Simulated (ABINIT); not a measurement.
Related calculations, starting from BP (F-43m).

Symmetry: F-43m, No. 216, cubic system. Conventional cell: a = 4.538 Å, b = 4.538 Å, c = 4.538 Å, α = 90.00°, β = 90.00°, γ = 90.00°. B has 4 P at 1.97 Å nearest. Nearest to P lie 4 B at 1.97 Å. Farther neighbours are not listed.

```
B P
1.0
     0.00000    2.26900    2.26900
     2.26900    0.00000    2.26900
     2.26900    2.26900    0.00000
B P
1 1
Direct
  0.00000 0.00000 0.00000
  0.25000 0.25000 0.25000
```

The cell and positions come from the Crystallography Open Database and are kept as given unless a step says otherwise.

One G0W0 run on PBE (6×6×6 mesh, 132 bands, screening to 244.9 eV, Godby-Needs plasmon pole) corrected all points of the mesh. The rows give the lowest empty level at some of them and its correction, each set counted from its own valence top. Program: ABINIT 10.8.3.

```tsv
k point	PBE level (eV)	correction (eV)
(0.500, 0.500, 0.000)	1.347	0.716
(0.500, 0.333, 0.000)	1.931	0.765
(-0.333, 0.333, 0.000)	2.651	0.799
(0.500, 0.167, 0.000)	3.298	0.846
(-0.333, 0.500, 0.167)	3.837	0.826
(-0.167, 0.167, 0.000)	4.634	0.945
```

Fit the values against the PBE level by a straight line and predict the withheld point, (0.500, 0.333, 0.167) (PBE level = 4.008). How good is the prediction?

Least squares: the means are x = 2.95 and y = 0.816 eV; Σ(x − x̄)(y − ȳ) = 0.4541 and Σ(x − x̄)² = 7.441, so the slope is 0.06103.

correction: 0.636 +0.0610 x eV, with an r.m.s. residual of 0.022 eV. It predicts 0.881 eV; the run gave 0.881 eV, a miss of +0.000 eV, 0 % of the range of the series. The miss is well under the scatter of the fit, which is partly luck.

A rigid shift has slope zero. Here the lowest empty band is stretched by 6.1 %, and over these points the correction spans 0.23 eV.

Limits: not at the basis limit.

Measured cost of this study's runs, whether or not they are used above (ABINIT, PBE, BP, 2 atoms, cutoff 34 Ha), all on 4 MPI ranks of Arm Neoverse V1, shared host:

| run | k-mesh | bands | screening cutoff | frequencies | wall time |
| --- | --- | --- | --- | --- | --- |
| SCF | 8×8×8 | – | – | – | 4.1 s |
| states at fixed density | 6×6×6 | 140 | – | – | 15 s |
| screening | 6×6×6 | 132 | 9 Ha | plasmon pole | 58 s |
| G0W0 self-energy | 6×6×6 | 132 | 9 Ha | plasmon pole | 9.4 min |

Each time is that of one step. Some steps read the files of earlier runs, which need not all be listed here.

[Paths, hosts, dates, memory and timing lines, banners, echoed tables and standing remarks are left out of the program output.]

[Logs are printed without paths, hosts, clocks, repeated set-up lines and the standing remarks that a program may print on its own settings, such as how far it seeks lower states.]

[Runs of the session that timed out or met a known fault of the program may be left out.]

[Hosts, paths, dates, database ids (printed as entryN), source tags and the programs' standing remarks are cut or masked in the printed files.]

[G0W0 gaps are taken among the corrected bands and points alone; a level outside them can change the order at an edge.]

[Where the unnamed code stands beside ABINIT at settings called matched, ABINIT's density can come from a denser mesh and the files from another edition; pairs whose starting gaps differed by over 0.03 eV were left out, so agreement reads better than it is.]
